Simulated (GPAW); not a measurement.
# KBr: convergence and level of theory in optics

Aim: to see which settings the spectrum of KBr depends on, and what each costs.

Main program and level: GPAW 26.7.0; DFT, LDA, plane-wave PAW (GPAW data sets), scalar-relativistic, RPA, optical limit.

## (1) The structure

The structure is cubic, space group Fm-3m (No. 225). Conventional cell: a = 6.600 Å, b = 6.600 Å, c = 6.600 Å, α = 90.00°, β = 90.00°, γ = 90.00°. Nearest to Br lie 6 K at 3.30 Å. K has 6 Br at 3.30 Å nearest. Farther neighbours and most contacts between anions are not listed.

## (2) Ground state

First the ground state: is it a metal or has it a gap?

This step: DFT, LDA, plane-wave PAW (GPAW data sets), scalar-relativistic, ground state (GPAW 26.7.0).

The input, gs.py:

```python
from ase import Atoms
from ase.dft.bandgap import bandgap
from gpaw import GPAW, PW, FermiDirac

atoms = Atoms(['Br', 'K'],
              cell=[[0.000000000000, 3.300000000000, 3.300000000000],
                    [3.300000000000, 0.000000000000, 3.300000000000],
                    [3.300000000000, 3.300000000000, 0.000000000000]],
              scaled_positions=[[0.500000000000, 0.500000000000, 0.500000000000],
                                [0.000000000000, 0.000000000000, 0.000000000000]],
              pbc=[True, True, True])
atoms.calc = GPAW(mode=PW(450), xc='LDA', kpts={'size': (6, 6, 6), 'gamma': True},
                  occupations=FermiDirac(0.05), maxiter=150, txt='gs.txt')
print('energy (eV)', atoms.get_potential_energy())
print('Fermi level (eV)', atoms.calc.get_fermi_level())
print('valence electrons', atoms.calc.get_number_of_electrons())
print('gap (eV)', bandgap(atoms.calc, output=None)[0])
print('direct gap (eV)', bandgap(atoms.calc, direct=True, output=None)[0])
atoms.calc.write('gs.gpw')
```

Run with:

```console
$ OMP_NUM_THREADS=1 python gs.py
```

Numbers of over 12 decimals in the logs are rounded to 6 here.

Output:

```text
__  _  _
 | _ |_)|_||  |
 |__||  | ||/\| - 26.7.0

Versions:
  Python: 3.12.14
  ASE:    3.29.0
  Numpy:  2.5.5
  Scipy:  1.18.1
  Libxc:  7.0.0

Input parameters:
  mode=PW(ecut=450.000000),
  kpts=MonkhorstPack(size=(6, 6, 6), gamma=True),
  maxiter=150,
  occupations=Occupations(name='fermi-dirac', width=0.05, fixmagmom=False),
  xc=XC(name='LDA')

Diagonalizing LCAO Hamiltonian
Converting LCAO to pw mode

[...]
|          1 |       -12.833 |     2.000 |
|          2 |       -11.622 |     2.000 |
[...]
|          7 |        -0.480 |     2.000 |
|          8 |         3.557 |     0.000 |

Gap: 4.037 eV
Transition (v -> c):
  (s=0, k=0, n=7, [0.00, 0.00, 0.00]) -> (s=0, k=0, n=8, [0.00, 0.00, 0.00])
No difference between direct/indirect transitions

--- standard output ---
energy (eV) -6.981031
Fermi level (eV) 1.256359
valence electrons 16.0
gap (eV) 4.037363
direct gap (eV) 4.037363
[key lines of the parts left out:]
Converged in 8 steps
Free energy:      -6.981031
dipole moment: (-23.977906, -23.977906, -23.977906)  # |e|*Ang
```

The job ended after 6.6 s (1 thread of Arm Neoverse V1, shared host; peak memory 0.13 GiB).

This step gave:

- energy: -6.981 eV
- Fermi energy: 1.256 eV
- gap on the k-mesh: 4.037 eV
- direct gap on the mesh: 4.037 eV
- electrons: 16

There is a gap, 4.04 eV on this mesh (points off the mesh can give less), so no carriers' term is needed.

## (3) Bands for the response

At the fixed density, many empty bands are solved on the mesh of the response, since the spectrum sums over them.

This step: DFT, LDA, plane-wave PAW (GPAW data sets), scalar-relativistic, bands at fixed density (GPAW 26.7.0).

The input, nscf.py:

```python
from ase.dft.bandgap import bandgap
from gpaw import GPAW, FermiDirac

calc = GPAW('gs.gpw').fixed_density(kpts={'size': (16, 16, 16), 'gamma': True}, nbands=49, convergence={'bands': 43},
                                    occupations=FermiDirac(0.001), txt='nscf.txt')
print('gap (eV)', bandgap(calc, output=None)[0])
print('direct gap (eV)', bandgap(calc, direct=True, output=None)[0])
print('top band over the Fermi level (eV)', min(calc.get_eigenvalues(kpt=k)[42] for k in range(len(calc.get_ibz_k_points()))) - calc.get_fermi_level())
calc.write('full.gpw', mode='all')
```

Run with:

```console
$ OMP_NUM_THREADS=1 python nscf.py
```

Output:

```text
Diagonalizing LCAO Hamiltonian
Converting LCAO to pw mode
convergence criteria:
- Maximum integral of absolute [eigenst]ate change: 4e-08 eV^2 / valence electron
maximum number of iterations: 150

SCF iterations
|iter     |      energy | eigst |  dens |
|iter:   1||             | +3.77 |       |
|iter:   2||             | +2.45 |       |
|iter:   3||             | +1.38 |       |
[...]
|iter:  13||             | -6.68 |       |
|iter:  14||             | -7.08 |       |
|iter:  15||             | -7.47c|       |
SCF steps: 15
  __  _  _
 | _ |_)|_||  |
 |__||  | ||/\| - 26.7.0

Versions:
  Python: 3.12.14
  ASE:    3.29.0
  Numpy:  2.5.5
  Scipy:  1.18.1
  Libxc:  7.0.0

Input parameters:
  mode=PW(ecut=450.000000),
  convergence={'bands': 43},
  gpts=array([24, 24, 24]),
  kpts=MonkhorstPack(size=(16, 16, 16), gamma=True),
  maxiter=150,
  nbands=49,
  occupations=Occupations(name='fermi-dirac', width=0.001, fixmagmom=False),
  parallel={},
  xc=XC(name='LDA')

--- standard output ---
gap (eV) 4.037363
direct gap (eV) 4.037363
top band over the Fermi level (eV) 29.882015
```

Run time: 5.2 min. Hardware: 1 thread; peak memory 0.36 GiB.

## (4) Dielectric function, RPA

Local fields let the induced charge screen the field inside the cell, which as a rule lowers ε, most along directions where the density is uneven.

This step: DFT, LDA, plane-wave PAW (GPAW data sets), scalar-relativistic, RPA, optical limit (GPAW 26.7.0).

The input, df.py:

```python
from gpaw.response.df import DielectricFunction

df = DielectricFunction('full.gpw', frequencies={'type': 'nonlinear', 'domega0': 0.03, 'omega2': 8},
                        ecut=50,
                        eta=0.1,
                        nbands=43,
                        txt='df.txt')
for direction in ['x']:
    df.get_dielectric_function(xc='RPA', direction=direction, filename=f'df_{direction}.csv')
```

Run with:

```console
$ OMP_NUM_THREADS=1 python df.py
```

Output:

```text
Using integrator: PointIntegrator
NonLinearFrequencyDescriptor(from 0.000 to 62.602 eV, 493 points)
Nonperiodic BCs:  [False False False]
Using integrator: PointIntegrator
NonLinearFrequencyDescriptor(from 0.000 to 62.602 eV, 493 points)
Nonperiodic BCs:  [False False False]

Calculating chi0 body with:
    Ground state adapter containing:
    Number of spins: 1
    Number of kpoints: 4096
    Number of irreducible kpoints: 145
    Number of completely occupied states: 8
    Number of partially occupied states: 8

    Linear response parametrization:
    q_c: [0.0, 0.0, 0.0]
[...]
Calculating chi0 optical extensions with:
    Ground state adapter containing:
    Number of spins: 1
    Number of kpoints: 4096
    Number of irreducible kpoints: 145
    Number of completely occupied states: 8
    Number of partially occupied states: 8

    Linear response parametrization:
    Number of frequency points: 493
    Planewave cutoff: 50.0
    Number of bands: 43
    Number of planewaves: 59
    Broadening (eta): 0.1
Integrating chi0 head and wings.

Symmetries of q_c:
    Direct symmetries (Uq -> q): 48
    Indirect symmetries (TUq -> q): 0
In total 48 allowed symmetries.

145 groups of equivalent kpoints. 96.4599609375% reduction.

Integral kind: spectral function wings
```

Elapsed: 38 s, on 1 thread; peak memory 0.3 GiB.

Read-outs, printed or worked out from the files:

| Property | Result |
| --- | --- |
| electronic dielectric constant ε∞, mean over x, y and z (by symmetry where fewer were run) | 2.473 |
| main peak of Im epsilon, first axis | 6.987 eV |

The Im ε, E ∥ x has structure finer than the step of the table below, so its rows give means over 0.5 eV, whole bins alone (the curve runs from 0 to 19.9 eV). Peaks (eV: height): 6.99: 3.16, 9.68: 2.56, 16.23: 1.31.

Values under the direct gap are tails of Lorentzian lines. The Im ε, E ∥ x by photon energy; means over each step:

photon energy (eV), Im ε, E ∥ x and a bar:
```
      0.5       0.00 
      1.0       0.00 
      1.5       0.01 
      2.0       0.01 
      2.5       0.02 
      3.0       0.02 
      3.5       0.04 
      4.0       0.17 ##
      4.5       0.51 #####
      5.0       0.74 #######
      5.5       0.93 #########
      6.0       1.46 ##############
      6.5       2.46 ########################
      7.0       3.04 ##############################
      7.5       2.20 ######################
      8.0       1.52 ###############
      8.5       1.32 #############
      9.0       2.03 ####################
      9.5       2.46 ########################
     10.0       2.44 ########################
     10.5       2.17 #####################
     11.0       1.44 ##############
     11.5       0.96 #########
     12.0       0.90 #########
     12.5       0.77 ########
     13.0       0.43 ####
     13.5       0.20 ##
     14.0       0.22 ##
     14.5       0.41 ####
     15.0       0.67 #######
     15.5       0.83 ########
     16.0       1.02 ##########
     16.5       0.98 ##########
     17.0       0.64 ######
     17.5       0.60 ######
     18.0       0.69 #######
     18.5       0.83 ########
     19.0       0.84 ########
     19.5       0.67 #######
```

## (5) Tetrahedron sum

Tetrahedron integration interpolates energies linearly between mesh points.

Changes to df.py since step 4:

```diff
@@ -6,2 +6,3 @@
                         nbands=43,
+                        integrationmode='tetrahedron integration',
                         txt='df.txt')
```

Run with:

```console
$ OMP_NUM_THREADS=1 python df.py
```

Output:

```text
Using integrator: TetrahedronIntegrator
NonLinearFrequencyDescriptor(from 0.000 to 62.602 eV, 493 points)
Nonperiodic BCs:  [False False False]
Using integrator: TetrahedronIntegrator
NonLinearFrequencyDescriptor(from 0.000 to 62.602 eV, 493 points)
Nonperiodic BCs:  [False False False]

Calculating chi0 body with:
    Ground state adapter containing:
    Number of spins: 1
    Number of kpoints: 4096
    Number of irreducible kpoints: 145
    Number of completely occupied states: 8
    Number of partially occupied states: 8

    Linear response parametrization:
[...]
Calculating chi0 optical extensions with:
    Ground state adapter containing:
    Number of spins: 1
    Number of kpoints: 4096
    Number of irreducible kpoints: 145
    Number of completely occupied states: 8
    Number of partially occupied states: 8

    Linear response parametrization:
    Number of frequency points: 493
    Planewave cutoff: 50.0
    Number of bands: 43
    Number of planewaves: 59
    Broadening (eta): 0.1
Integrating chi0 head and wings.

Symmetries of q_c:
    Direct symmetries (Uq -> q): 48
    Indirect symmetries (TUq -> q): 0
In total 48 allowed symmetries.

145 groups of equivalent kpoints. 96.4599609375% reduction.
```

The job ended after 44 s (1 thread; peak memory 0.3 GiB).

Numbers from this step:

```
electronic dielectric constant ε∞, mean over x, y and z (by symmetry where fewer were run) : 2.469
main peak of Im epsilon, first axis                                                        : 6.985 eV
```

The tetrahedron sum gives smoother curves; where it departs from the point sum, at least one of the two isn't converged on this mesh.

The Im ε has structure finer than the step of the table below, so its rows give means over 1 eV, whole bins alone (the curve runs from 0 to 19.9 eV). Peaks (eV: height): base run 7.0: 3.16, 9.7: 2.56, 16.2: 1.31; tetrahedron sum 7.0: 3.17, 9.8: 2.57, 16.2: 1.26.

The runs together. Im ε against photon energy; means over each step:

| photon energy (eV) | base run | tetrahedron sum |
| --- | --- | --- |
| 1 | 0.00475 | 0.00471 |
| 2 | 0.0113 | 0.0111 |
| 3 | 0.0251 | 0.0244 |
| 4 | 0.213 | 0.191 |
| 5 | 0.722 | 0.724 |
| 6 | 1.52 | 1.50 |
| 7 | 2.83 | 2.86 |
| 8 | 1.56 | 1.55 |
| 9 | 1.97 | 1.95 |
| 10 | 2.42 | 2.43 |
| 11 | 1.48 | 1.50 |
| 12 | 0.905 | 0.901 |
| 13 | 0.435 | 0.437 |
| 14 | 0.246 | 0.243 |
| 15 | 0.655 | 0.651 |
| 16 | 0.997 | 0.995 |
| 17 | 0.677 | 0.670 |
| 18 | 0.699 | 0.701 |
| 19 | 0.811 | 0.805 |

ε∞ stays at 2.47 and the main peak hardly moves (6.987 to 6.985 eV), at about the same cost with the bands' step included (this step alone took 44 s, against 38 s).

## (6) Scissors of 1.5 eV

A scissors shift moves all empty bands up rigidly, as a cheap stand-in for the quasiparticle correction.

Changes to df.py since step 5:

```diff
@@ -6,3 +6,3 @@
                         nbands=43,
-                        integrationmode='tetrahedron integration',
+                        eshift=1.5,
                         txt='df.txt')
```

Run with:

```console
$ OMP_NUM_THREADS=1 python df.py
```

Output:

```text
Using integrator: PointIntegrator
NonLinearFrequencyDescriptor(from 0.000 to 62.602 eV, 493 points)
Nonperiodic BCs:  [False False False]
Using integrator: PointIntegrator
NonLinearFrequencyDescriptor(from 0.000 to 62.602 eV, 493 points)
Nonperiodic BCs:  [False False False]

Calculating chi0 body with:
    Ground state adapter containing:
    Number of spins: 1
    Number of kpoints: 4096
    Number of irreducible kpoints: 145
    Number of completely occupied states: 8
    Number of partially occupied states: 8

    Linear response parametrization:
    q_c: [0.0, 0.0, 0.0]
[...]
Calculating chi0 optical extensions with:
    Ground state adapter containing:
    Number of spins: 1
    Number of kpoints: 4096
    Number of irreducible kpoints: 145
    Number of completely occupied states: 8
    Number of partially occupied states: 8

    Linear response parametrization:
    Number of frequency points: 493
    Planewave cutoff: 50.0
    Number of bands: 43
    Number of planewaves: 59
    Broadening (eta): 0.1
Integrating chi0 head and wings.

Symmetries of q_c:
    Direct symmetries (Uq -> q): 48
    Indirect symmetries (TUq -> q): 0
In total 48 allowed symmetries.

145 groups of equivalent kpoints. 96.4599609375% reduction.

Integral kind: spectral function wings
```

It took 39 s on 1 thread; peak memory 0.3 GiB.

Read-outs, printed or worked out from the files:

* electronic dielectric constant ε∞, mean over x, y and z (by symmetry where fewer were run): 2.278
* main peak of Im epsilon, first axis: 8.492 eV
* centre of weight of the strongest loss peak in the window: 13.84 eV

The Im ε has structure finer than the step of the table below, so its rows give means over 0.5 eV, whole bins alone (the curve runs from 0 to 19.9 eV). Peaks (eV: height): base run 6.99: 3.16, 9.68: 2.56, 16.23: 1.31; scissors of 1.5 eV 8.52: 3.18, 11.18: 2.59, 17.72: 1.31.

The runs together. Im ε against photon energy; means over each step:

| photon energy (eV) | base run | scissors of 1.5 eV |
| --- | --- | --- |
| 0.5 | 0.00227 | 0.00126 |
| 1.0 | 0.00471 | 0.00258 |
| 1.5 | 0.00754 | 0.00401 |
| 2.0 | 0.0111 | 0.00564 |
| 2.5 | 0.0161 | 0.00759 |
| 3.0 | 0.0241 | 0.0100 |
| 3.5 | 0.0416 | 0.0133 |
| 4.0 | 0.174 | 0.0180 |
| 4.5 | 0.513 | 0.0258 |
| 5.0 | 0.736 | 0.0434 |
| 5.5 | 0.934 | 0.176 |
| 6.0 | 1.46 | 0.516 |
| 6.5 | 2.46 | 0.739 |
| 7.0 | 3.04 | 0.939 |
| 7.5 | 2.20 | 1.47 |
| 8.0 | 1.52 | 2.48 |
| 8.5 | 1.32 | 3.06 |
| 9.0 | 2.03 | 2.22 |
| 9.5 | 2.46 | 1.54 |
| 10.0 | 2.44 | 1.33 |
| 10.5 | 2.17 | 2.04 |
| 11.0 | 1.44 | 2.48 |
| 11.5 | 0.956 | 2.47 |
| 12.0 | 0.903 | 2.21 |
| 12.5 | 0.770 | 1.47 |
| 13.0 | 0.432 | 0.975 |
| 13.5 | 0.197 | 0.920 |
| 14.0 | 0.216 | 0.785 |
| 14.5 | 0.411 | 0.442 |
| 15.0 | 0.673 | 0.202 |
| 15.5 | 0.834 | 0.220 |
| 16.0 | 1.02 | 0.417 |
| 16.5 | 0.981 | 0.680 |
| 17.0 | 0.639 | 0.846 |
| 17.5 | 0.600 | 1.04 |
| 18.0 | 0.693 | 1.01 |
| 18.5 | 0.828 | 0.658 |
| 19.0 | 0.843 | 0.611 |
| 19.5 | 0.668 | 0.704 |

ε∞ goes from 2.47 to 2.28 and the main peak goes from 6.99 to 8.49 eV, at about the same cost with the bands' step included (this step alone took 39 s, against 38 s).

## (7) Another setting tried

In this try the input is made faulty on purpose, to show what that does.

This step: DFT, LDA, plane-wave PAW (GPAW data sets), scalar-relativistic, linear-response TDDFT with the alda2 kernel, optical limit (GPAW 26.7.0).

The input, df.py:

```python
from gpaw.response.df import DielectricFunction

df = DielectricFunction('full.gpw', frequencies={'type': 'nonlinear', 'domega0': 0.03, 'omega2': 8},
                        ecut=50,
                        eta=0.1,
                        nbands=43,
                        txt='df.txt')
for direction in ['x']:
    df.get_dielectric_function(xc='ALDA2', direction=direction, filename=f'df_{direction}.csv')
```

Run with:

```console
$ OMP_NUM_THREADS=1 python df.py
```

Output:

```text
Using integrator: PointIntegrator
NonLinearFrequencyDescriptor(from 0.000 to 62.602 eV, 493 points)
Nonperiodic BCs:  [False False False]
Using integrator: PointIntegrator
NonLinearFrequencyDescriptor(from 0.000 to 62.602 eV, 493 points)
Nonperiodic BCs:  [False False False]

Calculating chi0 body with:
    Ground state adapter containing:
    Number of spins: 1
    Number of kpoints: 4096
    Number of irreducible kpoints: 145
    Number of completely occupied states: 8
    Number of partially occupied states: 8

    Linear response parametrization:
    q_c: [0.0, 0.0, 0.0]
    Number of frequency points: 493
    Planewave cutoff: 50.0
    Number of bands: 43
    Number of planewaves: 59
    Broadening (eta): 0.1

Integrating chi0 body.

Symmetries of q_c:
    Direct symmetries (Uq -> q): 48
    Indirect symmetries (TUq -> q): 0
In total 48 allowed symmetries.

145 groups of equivalent kpoints. 96.4599609375% reduction.

Integral kind: spectral function

Calculating chi0 optical extensions with:
    Ground state adapter containing:
    Number of spins: 1
    Number of kpoints: 4096
    Number of irreducible kpoints: 145
    Number of completely occupied states: 8
    Number of partially occupied states: 8

    Linear response parametrization:
    Number of frequency points: 493
    Planewave cutoff: 50.0
    Number of bands: 43
    Number of planewaves: 59
    Broadening (eta): 0.1
Integrating chi0 head and wings.

Symmetries of q_c:
    Direct symmetries (Uq -> q): 48
    Indirect symmetries (TUq -> q): 0
In total 48 allowed symmetries.

145 groups of equivalent kpoints. 96.4599609375% reduction.

Integral kind: spectral function wings

--- standard output ---
[traceback left out]
AssertionError
```

It took 39 s on 1 thread; peak memory 0.3 GiB.

The run ended with an error.

The fault put into the input: a kernel that the program lacks.

The cure is a kernel that the program knows, such as RPA or ALDA.

(Part 1 of 2 ends here.)

[Machine, clock and banner lines and Python warnings are left out of the logs.]

[Logs are printed without paths, hosts, clocks, repeated set-up lines and the standing remarks that a program may print on its own settings, such as how far it seeks lower states.]

[Hosts, paths, dates, database ids (printed as entryN), source tags and the programs' standing remarks are cut or masked in the printed files.]
